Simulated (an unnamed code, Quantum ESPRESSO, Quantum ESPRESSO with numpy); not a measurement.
# Quantum ESPRESSO and the unnamed code on the carriers of CdF2, part 2 of 4

How far can the band-edge numbers of CdF2 be trusted? Compute them twice, with different programs.

Quantum ESPRESSO 7.5 and the unnamed code; DFT LDA, scalar-relativistic, plane waves, GBRV ultrasoft pseudopotentials (the session's first sound run).

So far. Step 2 (Ground state, Quantum ESPRESSO): At this level the gap is 2.93 eV on the k-mesh of the self-consistent run, which can miss the band edges.

**3. Bands over the whole zone, Quantum ESPRESSO**

A mesh of 18×18×18 points at fixed density shows where the extrema lie and feeds the interpolation.

nscf.in reads:

```
&control
  verbosity = 'high'
   calculation = 'nscf'
   prefix = 'x'
   outdir = './tmp'
   pseudo_dir = './pseudo'
/
&system
  nbnd = 22
   ibrav = 0
   nat = 3
   ntyp = 2
   ecutwfc = 45.0
   ecutrho = 270.0
   occupations = 'fixed'
/
&electrons
  diago_full_acc = .true.
  diago_thr_init = 1.0d-9
   conv_thr = 1.0d-12
   mixing_beta = 0.7
   electron_maxstep = 100
/
ATOMIC_SPECIES
 Cd    112.4140  Cd.upf
 F      18.9984  F.upf
CELL_PARAMETERS angstrom
     0.000000000    2.653749197    2.653749197
     2.653749197    0.000000000    2.653749197
     2.653749197    2.653749197    0.000000000
ATOMIC_POSITIONS crystal
 Cd     0.000000000   0.000000000   0.000000000
 F      0.250000000   0.250000000   0.250000000
 F      0.750000000   0.750000000   0.750000000
K_POINTS automatic
 18 18 18 0 0 0
```

Command:

```
> OMP_NUM_THREADS=1 mpirun -n 4 pw.x -nk 4 -in nscf.in > nscf.out
```

Log:

```text
[banner, memory and clock lines left out]
Program PWSCF v.7.5

     Atomic positions and unit cell read from directory:
     ./tmp/x.save/

     Message from routine setup:
     using ibrav=0 with symmetry is DISCOURAGED, use correct ibrav instead

     G-vector sticks info

     bravais-lattice index     =            0
     lattice parameter (alat)  =       7.0921  a.u.
     unit-cell volume          =     252.2355 (a.u.)^3
     number of atoms/cell      =            3
     number of atomic types    =            2
     number of electrons       =        26.00
     number of Kohn-Sham states=           22
     kinetic-energy cutoff     =      45.0000  Ry
     charge density cutoff     =     270.0000  Ry
     Exchange-correlation=  SLA  PZ   NOGX NOGC
                           (   1   1   0   0   0   0   0)

     celldm(1)=   7.092082  celldm(2)=   0.000000  celldm(3)=   0.000000
     celldm(4)=   0.000000  celldm(5)=   0.000000  celldm(6)=   0.000000

     crystal axes: (cart. coord. in units of alat)
               a(1) = (   0.000000   0.707107   0.707107 )
               a(2) = (   0.707107   0.000000   0.707107 )
               a(3) = (   0.707107   0.707107   0.000000 )

     reciprocal axes: (cart. coord. in units 2 pi/alat)
               b(1) = ( -0.707107  0.707107  0.707107 )
               b(2) = (  0.707107 -0.707107  0.707107 )
               b(3) = (  0.707107  0.707107 -0.707107 )

     PseudoPot. # 1 for Cd read from file:
     ./pseudo/Cd.upf
     Pseudo is Ultrasoft + core correction, Zval = 12.0
     Using radial grid of  889 points,  6 beta functions with:
                l(1) =   0
                l(2) =   0
                l(3) =   1
                l(4) =   1
                l(5) =   2
                l(6) =   2
     Q(r) pseudized with  6 coefficients,  rinner =    1.000   1.000   1.000
                                                       1.000   1.000

     PseudoPot. # 2 for F  read from file:
     ./pseudo/F.upf
     Pseudo is Ultrasoft, Zval =  7.0
     Using radial grid of  799 points,  4 beta functions with:
                l(1) =   0
                l(2) =   0
                l(3) =   1
                l(4) =   1
     Q(r) pseudized with  8 coefficients,  rinner =    0.950   0.950   0.950

     atomic species   valence    mass     pseudopotential
     Cd               12.00   112.41400     Cd( 1.00)
     F                 7.00    18.99840     F ( 1.00)

     48 Sym. Ops., with inversion, found

   Cartesian axes

     site n.     atom                  positions (alat units)
         1        Cd     tau(   1) = (   0.0000000   0.0000000   0.0000000  )
         2        F      tau(   2) = (   0.3535534   0.3535534   0.3535534  )
         3        F      tau(   3) = (   1.0606602   1.0606602   1.0606602  )

   Crystallographic axes

     site n.     atom                  positions (cryst. coord.)
         1        Cd     tau(   1) = (  0.0000000  0.0000000  0.0000000  )
         2        F      tau(   2) = (  0.2500000  0.2500000  0.2500000  )
         3        F      tau(   3) = (  0.7500000  0.7500000  0.7500000  )

     number of k points=   195
                       cart. coord. in units 2pi/alat
        k(    1) = (   0.0000000   0.0000000   0.0000000), wk =   0.0003429
        k(    2) = (   0.0392837   0.0392837  -0.0392837), wk =   0.0027435
        k(    3) = (   0.0785674   0.0785674  -0.0785674), wk =   0.0027435
        k(    4) = (   0.1178511   0.1178511  -0.1178511), wk =   0.0027435
        k(    5) = (   0.1571348   0.1571348  -0.1571348), wk =   0.0027435
        k(    6) = (   0.1964186   0.1964186  -0.1964186), wk =   0.0027435
        [...]

                       cryst. coord.
        k(    1) = (   0.0000000   0.0000000   0.0000000), wk =   0.0003429
        k(    2) = (  -0.0000000  -0.0000000   0.0555556), wk =   0.0027435
        k(    3) = (  -0.0000000  -0.0000000   0.1111111), wk =   0.0027435
        k(    4) = (   0.0000000   0.0000000   0.1666667), wk =   0.0027435
        k(    5) = (  -0.0000000  -0.0000000   0.2222222), wk =   0.0027435
        k(    6) = (  -0.0000000  -0.0000000   0.2777778), wk =   0.0027435
        [...]

     Dense  grid:    18883 G-vectors     FFT dimensions: (  40,  40,  40)

     Smooth grid:    10177 G-vectors     FFT dimensions: (  32,  32,  32)

     The potential is recalculated from file :
     ./tmp/x.save/charge-density

     negative rho (up, down):  2.076E-02 0.000E+00
     Starting wfcs are   17 randomized atomic wfcs +    5 random wfcs

     Band Structure Calculation
     Davidson diagonalization with overlap

     Computing kpt #:     1  of    49 on this pool

     Computing kpt #:     2  of    49 on this pool

     Computing kpt #:     3  of    49 on this pool

     Computing kpt #:     4  of    49 on this pool

     Computing kpt #:     5  of    49 on this pool

     Computing kpt #:     6  of    49 on this pool

     Computing kpt #:     7  of    49 on this pool

     Computing kpt #:     8  of    49 on this pool

     Computing kpt #:     9  of    49 on this pool

     Computing kpt #:    10  of    49 on this pool

     Computing kpt #:    11  of    49 on this pool

     Computing kpt #:    12  of    49 on this pool

     Computing kpt #:    13  of    49 on this pool

     Computing kpt #:    14  of    49 on this pool

     Computing kpt #:    15  of    49 on this pool

     Computing kpt #:    16  of    49 on this pool

[...]
Computing kpt #:    42  of    49 on this pool

     Computing kpt #:    43  of    49 on this pool

     Computing kpt #:    44  of    49 on this pool

     Computing kpt #:    45  of    49 on this pool

     Computing kpt #:    46  of    49 on this pool

     Computing kpt #:    47  of    49 on this pool

     Computing kpt #:    48  of    49 on this pool

     Computing kpt #:    49  of    49 on this pool

     ethr =  1.00E-09,  avg # of iterations = 43.7

     End of band structure calculation

          k = 0.0000 0.0000 0.0000 (  1243 PWs)   bands (ev):

   -15.7672 -14.4531  -0.7940  -0.7940  -0.7940   0.7128   0.7128   3.8320
     3.8320   3.8320   4.6028   4.6028   4.6028   7.9056  17.4604  17.4604
    17.4604  22.4668  24.9564  24.9564  28.7026  28.7026

          k = 0.0393 0.0393-0.0393 (  1273 PWs)   bands (ev):

   -15.7553 -14.4637  -0.7800  -0.7800  -0.7558   0.7069   0.7069   3.7123
     3.8145   3.8145   4.5818   4.5996   4.5996   8.0378  17.2864  17.5120
    17.5120  22.7225  24.8575  24.8575  28.6761  28.6930

          k = 0.0786 0.0786-0.0786 (  1279 PWs)   bands (ev):

   -15.7205 -14.4946  -0.7398  -0.7398  -0.6433   0.6915   0.6915   3.4224
     3.7599   3.7599   4.4845   4.5934   4.5934   8.4029  16.8614  17.6631
    17.6631  23.3503  24.6081  24.6081  28.4731  28.6684

          k = 0.1179 0.1179-0.1179 (  1291 PWs)   bands (ev):

   -15.6645 -14.5440  -0.6784  -0.6784  -0.4629   0.6732   0.6732   3.0655
     3.6642   3.6642   4.2847   4.5911   4.5911   8.9323  16.3410  17.9017
    17.9017  24.0475  24.2951  24.2951  28.0208  28.6308

     [... levels at further points cut ...]
          k =-0.7071 0.3143-0.0000 (  1278 PWs)   bands (ev):

   -15.0775 -15.0220  -0.2334   0.2100   0.3787   0.4929   0.5725   1.3684
     2.2843   3.0715   3.5828   4.2450   4.9905  13.1392  16.1809  16.2897
    17.0484  21.1720  24.3341  26.0249  26.1677  29.7712

     highest occupied, lowest unoccupied level (ev):     4.9905    7.9056

     XML data file, pseudopotentials, collected wavefunctions
```

This step gave:

| Property | Result |
| --- | --- |
| gap on the band mesh | 2.915 eV |

**4. Effective masses, Quantum ESPRESSO**

The curvature is taken from levels at small steps around each extremum, in 13 directions and at two step lengths.

bands.in, as its differences from nscf.in of step 3:

```diff
@@ -2,3 +2,3 @@
   verbosity = 'high'
-   calculation = 'nscf'
+   calculation = 'bands'
    prefix = 'x'
@@ -34,3 +34,12 @@
  F      0.750000000   0.750000000   0.750000000
-K_POINTS automatic
- 18 18 18 0 0 0
+K_POINTS crystal
+ 159
+   0.000000000  0.000000000  0.000000000 1
+   0.000000000  0.003378858  0.003378858 1
+   0.003378858  0.000000000  0.003378858 1
+   0.003378858  0.003378858  0.000000000 1
+   0.002389214  0.002389214  0.004778427 1
+  -0.002389214  0.002389214  0.000000000 1
+   0.002389214  0.004778427  0.002389214 1
+  -0.002389214  0.000000000  0.002389214 1
+      [... 151 more points cut here ...]
```

Command:

```
> OMP_NUM_THREADS=1 mpirun -n 4 pw.x -nk 4 -in bands.in > bands.out
```

Log:

```text
[banner, memory and clock lines left out]
Program PWSCF v.7.5

     Atomic positions and unit cell read from directory:
     ./tmp/x.save/

     Message from routine setup:
     using ibrav=0 with symmetry is DISCOURAGED, use correct ibrav instead

     G-vector sticks info

     bravais-lattice index     =            0
     lattice parameter (alat)  =       7.0921  a.u.
     unit-cell volume          =     252.2355 (a.u.)^3
     number of atoms/cell      =            3
     number of atomic types    =            2
     number of electrons       =        26.00
     number of Kohn-Sham states=           22
     kinetic-energy cutoff     =      45.0000  Ry
     charge density cutoff     =     270.0000  Ry
     Exchange-correlation=  SLA  PZ   NOGX NOGC
                           (   1   1   0   0   0   0   0)

     celldm(1)=   7.092082  celldm(2)=   0.000000  celldm(3)=   0.000000
     celldm(4)=   0.000000  celldm(5)=   0.000000  celldm(6)=   0.000000

     crystal axes: (cart. coord. in units of alat)
               a(1) = (   0.000000   0.707107   0.707107 )
               a(2) = (   0.707107   0.000000   0.707107 )
               a(3) = (   0.707107   0.707107   0.000000 )

     reciprocal axes: (cart. coord. in units 2 pi/alat)
               b(1) = ( -0.707107  0.707107  0.707107 )
               b(2) = (  0.707107 -0.707107  0.707107 )
               b(3) = (  0.707107  0.707107 -0.707107 )

     PseudoPot. # 1 for Cd read from file:
     ./pseudo/Cd.upf
     Pseudo is Ultrasoft + core correction, Zval = 12.0
     Using radial grid of  889 points,  6 beta functions with:
                l(1) =   0
                l(2) =   0
                l(3) =   1
                l(4) =   1
                l(5) =   2
                l(6) =   2
     Q(r) pseudized with  6 coefficients,  rinner =    1.000   1.000   1.000
                                                       1.000   1.000

     PseudoPot. # 2 for F  read from file:
     ./pseudo/F.upf
     Pseudo is Ultrasoft, Zval =  7.0
     Using radial grid of  799 points,  4 beta functions with:
                l(1) =   0
                l(2) =   0
                l(3) =   1
                l(4) =   1
     Q(r) pseudized with  8 coefficients,  rinner =    0.950   0.950   0.950

     atomic species   valence    mass     pseudopotential
     Cd               12.00   112.41400     Cd( 1.00)
     F                 7.00    18.99840     F ( 1.00)

     48 Sym. Ops., with inversion, found

   Cartesian axes

     site n.     atom                  positions (alat units)
         1        Cd     tau(   1) = (   0.0000000   0.0000000   0.0000000  )
         2        F      tau(   2) = (   0.3535534   0.3535534   0.3535534  )
         3        F      tau(   3) = (   1.0606602   1.0606602   1.0606602  )

   Crystallographic axes

     site n.     atom                  positions (cryst. coord.)
         1        Cd     tau(   1) = (  0.0000000  0.0000000  0.0000000  )
         2        F      tau(   2) = (  0.2500000  0.2500000  0.2500000  )
         3        F      tau(   3) = (  0.7500000  0.7500000  0.7500000  )

     number of k points=   159
                       cart. coord. in units 2pi/alat
        k(    1) = (   0.0000000   0.0000000   0.0000000), wk =   0.0125786
        k(    2) = (   0.0047784  -0.0000000   0.0000000), wk =   0.0125786
        k(    3) = (  -0.0000000   0.0047784   0.0000000), wk =   0.0125786
        k(    4) = (   0.0000000  -0.0000000   0.0047784), wk =   0.0125786
        k(    5) = (   0.0033789   0.0033789   0.0000000), wk =   0.0125786
        k(    6) = (   0.0033789  -0.0033789   0.0000000), wk =   0.0125786
        [...]

                       cryst. coord.
        k(    1) = (   0.0000000   0.0000000   0.0000000), wk =   0.0125786
        k(    2) = (   0.0000000   0.0033789   0.0033789), wk =   0.0125786
        k(    3) = (   0.0033789   0.0000000   0.0033789), wk =   0.0125786
        k(    4) = (   0.0033789   0.0033789   0.0000000), wk =   0.0125786
        k(    5) = (   0.0023892   0.0023892   0.0047784), wk =   0.0125786
        k(    6) = (  -0.0023892   0.0023892   0.0000000), wk =   0.0125786
        [...]

     Dense  grid:    18883 G-vectors     FFT dimensions: (  40,  40,  40)

     Smooth grid:    10177 G-vectors     FFT dimensions: (  32,  32,  32)

     The potential is recalculated from file :
     ./tmp/x.save/charge-density

     negative rho (up, down):  2.076E-02 0.000E+00
     Starting wfcs are   17 randomized atomic wfcs +    5 random wfcs

     Band Structure Calculation
     Davidson diagonalization with overlap

     Computing kpt #:     1  of    40 on this pool

     Computing kpt #:     2  of    40 on this pool

     Computing kpt #:     3  of    40 on this pool

     Computing kpt #:     4  of    40 on this pool

     Computing kpt #:     5  of    40 on this pool

     Computing kpt #:     6  of    40 on this pool

     Computing kpt #:     7  of    40 on this pool

     Computing kpt #:     8  of    40 on this pool

     Computing kpt #:     9  of    40 on this pool

     Computing kpt #:    10  of    40 on this pool

     Computing kpt #:    11  of    40 on this pool

     Computing kpt #:    12  of    40 on this pool

     Computing kpt #:    13  of    40 on this pool

     Computing kpt #:    14  of    40 on this pool

     Computing kpt #:    15  of    40 on this pool

     Computing kpt #:    16  of    40 on this pool

[...]
Computing kpt #:    33  of    40 on this pool

     Computing kpt #:    34  of    40 on this pool
     c_bands:  2 eigenvalues not converged

     Computing kpt #:    35  of    40 on this pool
     c_bands:  1 eigenvalues not converged

     Computing kpt #:    36  of    40 on this pool

     Computing kpt #:    37  of    40 on this pool

     Computing kpt #:    38  of    40 on this pool

     Computing kpt #:    39  of    40 on this pool

     Computing kpt #:    40  of    40 on this pool

     ethr =  1.00E-09,  avg # of iterations = 54.6

     End of band structure calculation

          k = 0.0000 0.0000 0.0000 (  1243 PWs)   bands (ev):

   -15.7672 -14.4531  -0.7940  -0.7940  -0.7940   0.7128   0.7128   3.8320
     3.8320   3.8320   4.6028   4.6028   4.6028   7.9056  17.4604  17.4604
    17.4604  22.4668  24.9564  24.9564  28.7026  28.7026

          k = 0.0048-0.0000 0.0000 (  1243 PWs)   bands (ev):

   -15.7671 -14.4532  -0.7939  -0.7939  -0.7938   0.7127   0.7128   3.8314
     3.8318   3.8318   4.6028   4.6028   4.6028   7.9063  17.4595  17.4606
    17.4606  22.4681  24.9553  24.9565  28.7021  28.7028

          k =-0.0000 0.0048 0.0000 (  1243 PWs)   bands (ev):

   -15.7671 -14.4532  -0.7939  -0.7939  -0.7938   0.7127   0.7128   3.8314
     3.8318   3.8318   4.6028   4.6028   4.6028   7.9063  17.4595  17.4606
    17.4606  22.4681  24.9553  24.9565  28.7021  28.7028

          k = 0.0000-0.0000 0.0048 (  1243 PWs)   bands (ev):

   -15.7671 -14.4532  -0.7939  -0.7939  -0.7938   0.7127   0.7128   3.8314
     3.8318   3.8318   4.6028   4.6028   4.6028   7.9063  17.4595  17.4606
    17.4606  22.4681  24.9553  24.9565  28.7021  28.7028

     [... levels at further points cut ...]
          k = 0.0103-0.0103-0.0103 (  1249 PWs)   bands (ev):

   -15.7663 -14.4539  -0.7930  -0.7930  -0.7913   0.7124   0.7124   3.8231
     3.8308   3.8308   4.6017   4.6026   4.6026   7.9150  17.4476  17.4640
    17.4640  22.4854  24.9492  24.9492  28.7007  28.7019

     XML data file, pseudopotentials, collected wavefunctions
```

This step gave:

```
gap                             : 2.913 eV
least direct gap at the extrema : 3.303 eV
```

Principal masses from central differences at 0.008 and 0.03 1/Å; none where several bands meet, where no mass tensor could be fitted or where the gap at the point is too small for a parabola; 0.04 and 0.08 1/Å away from Γ, extrapolated to zero step, since the plane-wave count jumps with k. Band extrema:

```csv
band,point,k1,k2,k3,valleys in the zone,degeneracy,E - E_VBM (eV),direct gap there (eV),m1 (m_e),m2 (m_e),m3 (m_e),DOS mass of one valley (m_e),conductivity mass (m_e),non-parabolicity (1/eV)
conduction,Γ,0,0,0,1,1,2.913,3.303,0.366,0.366,0.366,0.366,0.366,-
valence,W,0.25,-0.5,-0.25,6,1,0,8.149,2.18,2.18,6.41,3.13,2.8,-
valence,Γ,0,0,0,1,3,-0.3903,3.303,-,-,-,-,-,-
```

Cartesian directions of the cell. Directional masses, by row:

```csv
band,point,branch from the edge,offset from the edge (eV),m along 100 (m_e),m along 010 (m_e),m along 001 (m_e),m along 110 (m_e),m along 101 (m_e),m along 011 (m_e),m along 111 (m_e)
conduction,Γ,1,0,0.366,0.366,0.366,0.366,0.366,0.366,0.366
valence,W,1,0,2.19,6.41,2.19,3.26,2.18,3.26,2.8
valence,Γ,1,0,14.3,14.3,14.3,-,-,-,14.1
valence,Γ,2,0,5.06,5.06,5.06,4.86,4.86,4.86,14.1
valence,Γ,3,0,5.06,5.06,5.06,3.87,3.87,3.87,3.01
```

The refined gap is 2.913 eV, 22 meV under the value on the ground-state mesh, which misses an extremum.

**5. Transport from the interpolated bands, Quantum ESPRESSO**

Boltzmann transport with one relaxation time: doping only moves the chemical potential, and τ drops out of the Seebeck and Hall coefficients.

This step: DFT LDA, scalar-relativistic, plane waves, GBRV ultrasoft pseudopotentials (Quantum ESPRESSO with numpy post-processing).

Numbers from this step:

```
hole density-of-states mass at 300 K     : 11.2 m_e, all valleys
electron density-of-states mass at 300 K : 0.368 m_e, all valleys; rough where light
gap used                                 : 2.913 eV
```

Mean of the diagonal. Table of Seebeck coefficient by n-type doping:

```csv
n-type doping (cm^-3),300 K (μV/K),600 K (μV/K),900 K (μV/K)
1.0e17,-563,-654,-707
1.0e18,-366,-456,-509
3.0e18,-274,-362,-415
1.0e19,-179,-262,-313
3.0e19,-106,-176,-224
1.0e20,-52.1,-98.4,-136
3.0e20,-26.2,-51.7,-76
1.0e21,-12.9,-25.2,-
```

Mean of the diagonal. The Seebeck coefficient by p-type doping:

```csv
p-type doping (cm^-3),300 K (μV/K),600 K (μV/K),900 K (μV/K)
1.0e17,1000,1076,1118
1.0e18,802,878,920
3.0e18,707,783,825
1.0e19,604,680,722
3.0e19,509,585,627
1.0e20,406,481,523
3.0e20,313,387,429
1.0e21,215,284,326
```

Settings: bands on 18×18×18 points, 1247 star functions (5 a point), sums on 108×108×108; no shift of the gap.

[end of part 2 of 4]

[Launcher and loader lines and one remark on files are left out of these logs.]

[Logs are printed without paths, hosts, clocks, repeated set-up lines and the standing remarks that a program may print on its own settings, such as how far it seeks lower states.]

[Hosts, paths, dates, database ids (printed as entryN), source tags and the programs' standing remarks are cut or masked in the printed files.]
